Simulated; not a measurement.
The system is EuGa4, space group I4/mmm.

The structure is tetragonal, space group I4/mmm (No. 139). Conventional cell: a = 4.420 Å, b = 4.420 Å, c = 10.720 Å, α = 90.00°, β = 90.00°, γ = 90.00°. Nearest to Eu lie 16 Ga at 3.38 to 3.47 Å. Ga has 8 Ga at 2.61 to 3.13 Å and 4 Eu at 3.47 Å nearest. Ga has 5 Ga at 2.57 to 2.61 Å and 4 Eu at 3.38 Å nearest. Farther neighbours are not listed.

```
Eu Ga
1.0
    -2.21000    2.21000    5.36000
     2.21000   -2.21000    5.36000
     4.42000    4.42000  -10.72000
Eu Ga
2 8
Direct
  0.00000 0.00000 0.00000
  0.00000 0.00000 0.50000
  0.75000 0.25000 0.25000
  0.75000 0.25000 0.75000
  0.25000 0.75000 0.25000
  0.25000 0.75000 0.75000
  0.38000 0.38000 0.00000
  0.38000 0.38000 0.50000
  0.62000 0.62000 0.00000
  0.62000 0.62000 0.50000
```

Method: PBEsol with U = 6 eV on Eu f; plane-wave spin-polarised DFT, collinear, default PAW files, self-consistent single point. Settings: cutoff 420 eV, 14×14×7 k-mesh, Fermi-Dirac occupations, smearing width 0.15 eV, search for lower states off, initial order antiferro q=(0,0,1/2) +-, supercell matrix ([1, 0, 0], [0, 1, 0], [0, 0, 2]), start orbitals atoms, starting moments 7 -7 0 0 0 0 0 0 0 0 μB. Functional: PBEsol with U = 6 eV on Eu f. The cell is a database entry; whether it is the phase that this substance takes at low temperature was not checked, so the results belong to this structure alone. The program's own search for lower states was off in the run that this rests on. The 4f shell is half filled, so it carries no orbital moment to first order.

The database entry behind the starting cell differs from later determinations by our own check (about 0.5 % long), so it need not match the best structure at ambient conditions.

Q: Predict the site moment.

By Hund's rule a half-filled 4f shell holds seven parallel spins, so Eu carries about 7 μB. Opposed moments of equal size cancel, so the cell has no net moment. Symmetry leaves 3 kinds of site among the 10 atoms, and equivalent atoms carry values of equal size. Of the site moment by atom, the largest in size is 6.95 μB, on Eu1.

Site moment by atom:

```csv
atom,site moment (μB)
Eu1,6.95
Eu2,-6.95
Ga3,0.00
Ga4,0.00
Ga5,0.00
Ga6,0.00
Ga7,0.00
Ga8,0.00
Ga9,0.00
Ga10,0.00
```

Run time: 3.4 min on 4 threads of Arm Neoverse V2, shared host (SCF, PBEsol+U, spin-polarised, EuGa4, 10 atoms, k-mesh 14×14×7, cutoff 420 eV).

[Logs and program files are shortened in this print: banners, set-up blocks, solver, clock and traceback lines can be left out without a mark of their own.]

[Logs are printed without paths, hosts, clocks, repeated set-up lines and the standing remarks that a program may print on its own settings, such as how far it seeks lower states.]

[Hosts, paths, dates, database ids (printed as entryN), source tags and the programs' standing remarks are cut or masked in the printed files.]

[Where a cell is said to come from a database of computed structures, the database is the Materials Project.]
